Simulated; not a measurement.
**Zr3Si2 (P4/mbm): relaxation for a chemical potential**

Wanted: Zr3Si2 (P4/mbm) at rest, in the settings of the defect cells.

Method: plane-wave PAW DFT, r2SCAN; relaxation of a reference phase for chemical potentials; PAW set soft_1.

### Step 1. Starting point

The structure is tetragonal, space group P4/mbm (No. 127). Conventional cell: a = 7.103 Å, b = 7.103 Å, c = 3.714 Å, α = 90.00°, β = 90.00°, γ = 90.00°. Nearest to Zr lie 6 Si at 2.77 to 2.83 Å. Nearest to Zr lie 4 Si at 2.82 Å. Nearest to Si lie 1 Si at 2.45 Å and 8 Zr at 2.77 to 2.83 Å. Farther neighbours are not listed.

### Step 2. Reference phase

Cell and atoms are relaxed together, until forces and stress fall under their thresholds.

Input file r2scan/input.yaml:

```yaml
crystal:
  lattice:
    - [7.1027713, 0.0, 0.0]
    - [0.0, 7.1027713, 0.0]
    - [0.0, 0.0, 3.7137366]
  atoms:
    - { symbol: Zr, position: [0.17407467, 0.67407467, 0.5] }
    - { symbol: Zr, position: [0.82592533, 0.32592533, 0.5] }
    - { symbol: Zr, position: [0.32592533, 0.17407467, 0.5] }
    - { symbol: Zr, position: [0.67407467, 0.82592533, 0.5] }
    - { symbol: Zr, position: [0.0, 0.0, 0.0] }
    - { symbol: Zr, position: [0.5, 0.5, 0.0] }
    - { symbol: Si, position: [0.62185435, 0.12185435, 0.0] }
    - { symbol: Si, position: [0.37814565, 0.87814565, 0.0] }
    - { symbol: Si, position: [0.87814565, 0.62185435, 0.0] }
    - { symbol: Si, position: [0.12185435, 0.37814565, 0.0] }
basis:
  ecutwfc: 500
  xc_grid: 2
hamiltonian:
  xc: r2scan
  pseudopotentials: { kind: paw, paw: { folder: soft_1 } }
kpoints:
  mp_grid: { grid: [6, 6, 10] }
scf:
  occupations: { method: fermi_dirac, width: 0.05 }
  max_iter: 150
output:
  forces: true
  stress: true
relax:
  f_tol: 0.01
  max_steps: 60
  cell: {}
checkpoint:
  write: "../r2scan.run"
  compress: false
  write_wavefunctions: false
  write_every: 100000
```

Command:

```bash
$ dft run input.yaml --threads 4 --pin off --max-ram 6594MiB --backend cpu --events-out ev --progress --plain --runs-dir out
```

Numbers of over 12 decimals in the logs are rounded to 6 here.

Output:

```text
[... repeated set-up lines and file paths are left out, and long positions are rounded to six places ...]
Engine: dft, aarch64-unknown-linux-gnu
Pseudopotentials: kind: paw
Pseudopotential: Zr, paw, valence charge 12, recommended cutoff 500 eV (meta_gga), soft_1/Zr.paw
Pseudopotential: Si, paw, valence charge 4, recommended cutoff 500 eV (meta_gga), soft_1/Si.paw
Functional definition: r2SCAN
  parameter k0 = 0.174
  parameter k1 = 0.065
  parameter a1 = 4.9479
  exchange = r2scan_x(k0 = k0, k1 = k1, a1 = a1)
  correlation = r2scan_c
Crystal: 10 atoms, lattice volume = 187.356 Å³
Basis set: ecut = 500 eV, 4777 PW (Γ), exchange–correlation on 108×108×60 points (8 copies of the dense FFT grid, shifted against one another)
Bands: 54, of which v1, the nominal top of the filled ones, is band 44 counted from 1 (43 counted from 0)
Symmetry: 16 space group operations
Space group: P4/mbm (ITA 127), of the structure as read, at distance tolerance 5.7e-5 Å
k-points: 60 of 360
Non-local potential: Zr, projectors of the file, l = 0: 3, l = 1: 2, l = 2: 2, l = 3: 1
Non-local potential: Si, projectors of the file, l = 0: 2, l = 1: 2, l = 2: 1
PAW form: soft (Blöchl's): semilocal exchange-correlation on the pseudo side does not see the compensation charge
PAW frozen core: Zr, regenerated for the run's functional (the file was generated under x = pbe(κ = 0.804, μ = 0.219515), c = pbe(β = 0.066725))
PAW frozen core: Si, regenerated for the run's functional (the file was generated under x = pbe(κ = 0.804, μ = 0.219515), c = pbe(β = 0.066725))
PAW one-centre angular grid: Zr, 590 points (default); XC on 160 Gauss nodes
PAW one-centre angular grid: Si, 302 points (default); XC on 160 Gauss nodes
Initial density: superposition of atomic densities (chi_scale 0.1, normalization cell, long waves kept (reshape's long-wave potential 0.00 eV rms))
Initial wavefunctions: pseudopotential atomic-orbital guess
Functional: x = r2scan, c = r2scan; τ floored in thin density (d = 2e-4 eV/Å³)
iter 1 solved again at ethr=2.72e-3 eV; its pass at ethr=3.10e-3 eV (dr2=2.40e0 eV) is discarded
SCF iter   1: F=—  HF=-27735.792073 eV  |F-HF|=—  |Δ(HF+E_count)|=         —  Δρ=3.03e-2  dr2=2.38e0  dr2_τ=7.99e-2  ethr=2.72e-3  ⟨swp⟩=1.1  Hψ=16662  notcnv=0
preconditioner: auto → Kerker (q_TF=auto, 2.405 Å⁻¹)  [metal: Δε(μ)=0.003 eV  Ē_g=5.484 eV  σ=0.050 eV  W_gap=0.02  n_scr=38 (ndim 8)  ℏωp=17.2 eV  f_vac=0.000  D(μ)=6.73/eV (n_scr^D=50)]
SCF iter   2: F=—  HF=-27735.978669 eV  |F-HF|=—  |Δ(HF+E_count)|=   1.87e-1  Δρ=1.86e-2  dr2=7.18e-1  dr2_τ=2.72e-2  ethr=2.71e-3  ⟨swp⟩=3.8  Hψ=6191  notcnv=0
SCF iter   3: F=—  HF=-27735.956079 eV  |F-HF|=—  |Δ(HF+E_count)|=   2.26e-2  Δρ=4.33e-3  dr2=5.48e-2  dr2_τ=9.45e-3  ethr=8.16e-4  ⟨swp⟩=3.9  Hψ=6718  notcnv=0  defer=1
SCF iter   4: F=—  HF=-27735.956888 eV  |F-HF|=—  |Δ(HF+E_count)|=   8.09e-4  Δρ=1.05e-3  dr2=2.57e-3  dr2_τ=4.44e-4  ethr=6.22e-5  ⟨swp⟩=2.7  Hψ=5838  notcnv=0  defer=97
SCF iter   5: F=—  HF=-27735.957096 eV  |F-HF|=—  |Δ(HF+E_count)|=   2.08e-4  Δρ=2.19e-4  dr2=1.16e-4  dr2_τ=2.11e-5  ethr=2.92e-6  ⟨swp⟩=2.0  Hψ=4487  notcnv=0  defer=97
SCF iter   6: F=—  HF=-27735.957119 eV  |F-HF|=—  |Δ(HF+E_count)|=   2.26e-5  Δρ=6.76e-5  dr2=9.17e-6  dr2_τ=8.24e-7  ethr=1.32e-7  ⟨swp⟩=2.0  Hψ=4643  notcnv=0  defer=97
SCF iter   7: F=—  HF=-27735.957432 eV  |F-HF|=—  |Δ(HF+E_count)|=   3.13e-4  Δρ=1.57e-5  dr2=6.90e-7  dr2_τ=3.94e-8  ethr=1.04e-8  ⟨swp⟩=2.1  Hψ=5714  notcnv=0  defer=97
SCF iter   8: F=-27735.957432 eV  HF=-27735.957432 eV  |F-HF|=5.54e-9  |Δ(HF+E_count)|=   2.43e-7  Δρ=3.07e-6  dr2=2.94e-8  dr2_τ=1.94e-9  ethr=1.14e-10  ⟨swp⟩=4.3  Hψ=11517  notcnv=0
SCF 1 converged in 8 iterations: F = -27735.957432 eV  dr2 = 2.94e-8
  greatest PAW one-centre occupation: 1.005 electrons in one spin orbital (limit 2), on the Zr atom at site 5 (counted from 0), in its partial waves of l = 0
relax step   1: F+E_penalty+E_count = -27735.95743223 eV  Δ(F+E_penalty+E_count) = +0.000e0 eV  max|allowed force component| = 9.523e-3 eV/Å  Δτ_max = 0.0000 Å  P = -0.012 GPa  Ω = 187.356 Å³  (8 SCF iters, dr2 threshold 1.00e-7 eV, accepted)
[... the SCF cycles and remarks between the steps are left out from here to the last step ...]
relax step   2: F+E_penalty+E_count = -27735.95735566 eV  Δ(F+E_penalty+E_count) = +7.657e-5 eV  max|allowed force component| = 2.132e-2 eV/Å  Δτ_max = 0.0028 Å  P = +0.066 GPa  Ω = 187.148 Å³  energy of the carried Pulay correction = +1.012e-4 eV  (5 SCF iters, dr2 threshold 1.50e-7 eV, rejected (line search))
relax step   3: F+E_penalty+E_count = -27735.95789531 eV  Δ(F+E_penalty+E_count) = -4.631e-4 eV  max|allowed force component| = 5.928e-3 eV/Å  Δτ_max = 0.0011 Å  P = +0.003 GPa  Ω = 187.286 Å³  energy of the carried Pulay correction = +3.397e-5 eV  (7 SCF iters, accepted)
Initial wavefunctions: pseudopotential atomic-orbital guess (no wavefunctions were taken with the density)
iter 1 solved again at ethr=6.61e-7 eV; its pass at ethr=3.10e-3 eV (dr2=5.82e-4 eV) is discarded
SCF iter   1: F=—  HF=-27735.957527 eV  |F-HF|=—  |Δ(HF+E_count)|=         —  Δρ=5.84e-6  dr2=6.48e-9  dr2_τ=6.12e-8  ethr=6.61e-7  ⟨swp⟩=3.0  Hψ=21734  notcnv=0
eigensolver tolerance schedule: the retry pair's looser diagonalisation over-reported the residual by 89737.23 of it (diagonalisation noise at an unbounded share of the residual, at the tolerance the schedule requests for it); [...]
SCF iter   2: F=—  HF=-27735.957833 eV  |F-HF|=—  |Δ(HF+E_count)|=   3.07e-4  Δρ=3.27e-6  dr2=2.11e-9  dr2_τ=2.89e-9  ethr=7.37e-12  ⟨swp⟩=3.5  Hψ=8717  notcnv=0
SCF iter   3: F=—  HF=-27735.957833 eV  |F-HF|=—  |Δ(HF+E_count)|=   1.06e-8  Δρ=4.34e-7  dr2=1.32e-10  dr2_τ=1.76e-10  ethr=2.40e-12  ⟨swp⟩=2.0  Hψ=5880  notcnv=0
SCF iter   4: F=-27735.957833 eV  HF=-27735.957833 eV  |F-HF|=3.64e-12  |Δ(HF+E_count)|=  1.02e-10  Δρ=1.63e-7  dr2=1.22e-11  dr2_τ=4.90e-12  ethr=1.00e-12  ⟨swp⟩=4.0  Hψ=11456  notcnv=0
SCF 4 converged in 4 iterations: F = -27735.957833 eV  dr2 = 1.22e-11
relax step   4: F+E_penalty+E_count = -27735.95783322 eV  Δ(F+E_penalty+E_count) = +6.209e-5 eV  max|allowed force component| = 5.927e-3 eV/Å  Δτ_max = 0.0000 Å  P = +0.003 GPa  Ω = 187.286 Å³  stress off target by 6.33e-3 GPa  SCF on the basis re-selected at this cell (its energy is not comparable with the rows above)  (4 SCF iters)
basis re-selected at this cell: Δ(F+E_penalty+E_count) = +6.209e-5 eV, ΔP = -0.000 GPa vs the last step (what re-selecting the basis moved, of the pressure what is left beyond the Pulay correction that the steps carried, after the strain that the cell walked [...]
SCF converged after 4 iterations
Free energy (F): -27735.957833 eV
Harris-Foulkes:  -27735.957833 eV  (|F-HF|=3.64e-12)
Internal energy: -27735.898563 eV  (E = F + TS)
E sigma→0 (E₀):  -27735.928198 eV
Entropy (-TS):   -0.059270 eV (-5.927 meV/atom)
Fermi energy:    13.285738 eV
--- Per-component energies (eV) ---
  E_band       = -552.339696
  E_kinetic    = 2065.818708
  E_local      = -3794.052114  (includes V_loc(G=0)·N_el)
  E_nonlocal   = 534.396633
  E_hartree    = 1284.144364
  E_xc         = -1108.939102
  E_vxc        = -1423.283752  (∫ρ·V_xc dr)
  E_paw        = -19961.990070  (= ΣΔE_a)
  E_vpaw       = -583.096882  (= ΣTr[D̂ρ^β])
  E_aug_tail   = -0.000000  (compensation charges beyond the density's cutoff)
  E_vtau       = 79.588913  (kinetic-family band-sum trace: ∫τ·v_τ [+ j·A + Jᵃ·Aᵃ] dr)
  E_ewald      = -6753.982798
  E_core_change = -1.294183  (= ΣΔE_core)
  E_smearing   = -0.059270  (= −TS)
  E_closure    = -0.000000  (closes the sum)
  Σ components = -27735.957833   (vs F -27735.957833, Δ=0.00e0)
--- Forces (eV/Å), atoms counted from 1 ---
  atom   1  Zr     0.00144720     0.00144720     0.00000000
  atom   2  Zr    -0.00144720    -0.00144720     0.00000000
  atom   3  Zr    -0.00144720     0.00144720     0.00000000
  atom   4  Zr     0.00144720    -0.00144720     0.00000000
  atom   5  Zr     0.00000000     0.00000000     0.00000000
  atom   6  Zr     0.00000000     0.00000000     0.00000000
  atom   7  Si     0.00592662     0.00592662     0.00000000
  atom   8  Si    -0.00592662    -0.00592662     0.00000000
  atom   9  Si    -0.00592662     0.00592662     0.00000000
  atom  10  Si     0.00592662    -0.00592662     0.00000000
  max |Σ_I F_I| component: 1.73e-17 eV/Å
--- Stress (GPa, compression-positive) ---
        0.006329       0.000000       0.000000
        0.000000       0.006329       0.000000
        0.000000       0.000000      -0.004634
  P = ⅓ Tr σ = 0.0027 GPa (0.027 kbar)
--- Relaxed structure (3 steps of the walk, 2 accepted, 1 SCFs on fresh bases) ---
  F+E_penalty+E_count = -27735.95783322 eV   max|allowed force component| = 5.927e-3 eV/Å   (the final SCF, on the basis selected at the relaxed cell)
  cell:  # Å, volume = 187.2856 Å³
    - [7.108660, 0, 0.0]
    - [0, 7.108660, 0.0]
    - [0.0, 0.0, 3.706200]
  atoms:
    - { symbol: Zr, position: [0.173961, 0.673961, 0.500000] }
    - { symbol: Zr, position: [0.826039, 0.326039, 0.500000] }
    - { symbol: Zr, position: [0.326039, 0.173961, 0.500000] }
    - { symbol: Zr, position: [0.673961, 0.826039, 0.500000] }
    - { symbol: Zr, position: [0, 0, 0.0] }
    - { symbol: Zr, position: [0.5, 0.5, 0.0] }
    - { symbol: Si, position: [0.621858, 0.121858, 0.0] }
    - { symbol: Si, position: [0.378142, 0.878142, 0.0] }
    - { symbol: Si, position: [0.878142, 0.621858, 0.0] }
    - { symbol: Si, position: [0.121858, 0.378142, 0.0] }
```

Elapsed: 59 s, on 4 threads of Arm Neoverse V2, shared host; peak memory 1 GiB; 3.9 min of CPU time.

Step by step:

| step | energy less that of the first step (eV) | largest force component (eV/Å) | pressure (GPa) | volume (Å³) |
| --- | --- | --- | --- | --- |
| 1 | 0.0000 | 0.0095 | -0.01 | 187.36 |
| 2 | 0.0001 | 0.0213 | 0.07 | 187.15 |
| 3 | -0.0005 | 0.0059 | 0.00 | 187.29 |
| 4* | -0.0004 | 0.0059 | 0.00 | 187.29 |

Relaxation steps marked * repeat the geometry before them on a plane-wave basis chosen anew for their cell, so energy and pressure can jump there. Relaxation step 2 was tried and not accepted.

Forces are held to the 16 operations that the run works with; a distortion that breaks them can't arise in this run.

| conventional cell, symmetrised | before | after | change |
| --- | --- | --- | --- |
| a (Å) | 7.103 | 7.109 | +0.1 % |
| b (Å) | 7.103 | 7.109 | +0.1 % |
| c (Å) | 3.714 | 3.706 | -0.2 % |
| volume (Å³/atom) | 18.74 | 18.73 | -0.0 % |

Final coordinates:

```xyz
10
Lattice="7.1087 0.0000 0.0000 0.0000 7.1087 0.0000 0.0000 0.0000 3.7062" Properties=species:S:1:pos:R:3 pbc="T T T"
Zr    1.2366    4.7910    1.8531
Zr    5.8720    2.3177    1.8531
Zr    2.3177    1.2366    1.8531
Zr    4.7910    5.8720    1.8531
Zr    0.0000    0.0000    0.0000
Zr    3.5543    3.5543    0.0000
Si    4.4206    0.8662    0.0000
Si    2.6881    6.2424    0.0000
Si    6.2424    4.4206    0.0000
Si    0.8662    2.6881    0.0000
```

Numbers from this step:

```
energy per atom on the program's zero : -2773.5928 eV
```

### Step 3. Outcome

| Item | Value |
| --- | --- |
| formation energy from Zr (hcp) and Si (diamond) | -0.936 eV/atom |
| volume per atom, start and end | 18.74 and 18.73 Å³ |
| cell vectors at the end, lengths | 7.109, 7.109, 3.706 Å |

What this shows: The cell shrank by 0.0 % in volume. The energy per atom is on the program's own zero and has a meaning only in differences between runs alike.

[Logs are printed without paths, hosts, clocks, repeated set-up lines and the standing remarks that a program may print on its own settings, such as how far it seeks lower states.]

[Elemental Th, Pa, Ac and Ra were run at their measured lattice, without relaxation.]

[Hosts, paths, dates, database ids (printed as entryN), source tags and the programs' standing remarks are cut or masked in the printed files.]
